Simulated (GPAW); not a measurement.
Records of electronic-structure calculations.

```cif
data_sis2
_symmetry_space_group_name_H-M 'I-42d'
_symmetry_Int_Tables_number 122
_cell_length_a 5.4200
_cell_length_b 5.4200
_cell_length_c 8.7180
_cell_angle_alpha 90.000
_cell_angle_beta 90.000
_cell_angle_gamma 90.000
_cell_volume 256.10
loop_
_atom_site_label
_atom_site_type_symbol
_atom_site_symmetry_multiplicity
_atom_site_Wyckoff_symbol
_atom_site_fract_x
_atom_site_fract_y
_atom_site_fract_z
_atom_site_occupancy
S1 S 8 d 0.25000 0.72720 0.37500 1
Si1 Si 4 a 0.00000 0.50000 0.25000 1
_calc_subject 'S K-edge XANES of SiS2 (I-42d)'
_calc_method 'X-ray absorption from dipole matrix elements to empty bands, plane-wave PAW LDA (and 1 further level or step)'
_calc_program 'GPAW 26.7.0'
_calc_settings_of_one_run 'absorber element S, edge K, core hole FCH, cutoff 430 eV, 4×4×4 k-mesh, smearing width 0.02 eV, charge keyword 0 e, hole distance 5.42 Å, k mesh spectrum 5×5×5, empty bands 79, core width tabulated 0.59 eV'
_calc_cost '9 runs, 17 min in all on 2 MPI ranks of Arm Neoverse V1, shared host (the runs of this entry)'
_calc_notes 'The holes are only 5.4 Å apart, so the shape is probably not converged with cell size; no larger cell was run here. The mesh is coarse (0.29 Å⁻¹ between points), so small maxima may be mesh ripples. The structure is a published determination, not relaxed.'
_calc_absorber_and_edge 'S K, atom 1 of the ground-state input (counted from 1)'
_calc_surroundings '2 Si at 2.13 Å (bent, 109°, site symmetry 2)'
_calc_highest_intensity_below_16_ev '0.7 eV above the zero, height 2.70'
_calc_photon_energy_of_the_zero_with_the_added_terms '2458.2 eV (raw 2475.0 eV; LDA puts this hole about 9 eV below PBE, itself good to a few eV)'
```

[Logs are printed without paths, hosts, clocks, repeated set-up lines and the standing remarks that a program may print on its own settings, such as how far it seeks lower states.]

[Hosts, paths, dates, database ids (printed as entryN), source tags and the programs' standing remarks are cut or masked in the printed files.]

[Lists of maxima count a maximum above −3 eV only where it reaches 4 % of the highest in the window and stands out from its surroundings by 2 % of it (1.5 % where it reaches 55 %); shoulders and weaker maxima are passed over, and of the rest the first, up to two pre-edge ones and the few strongest are named.]
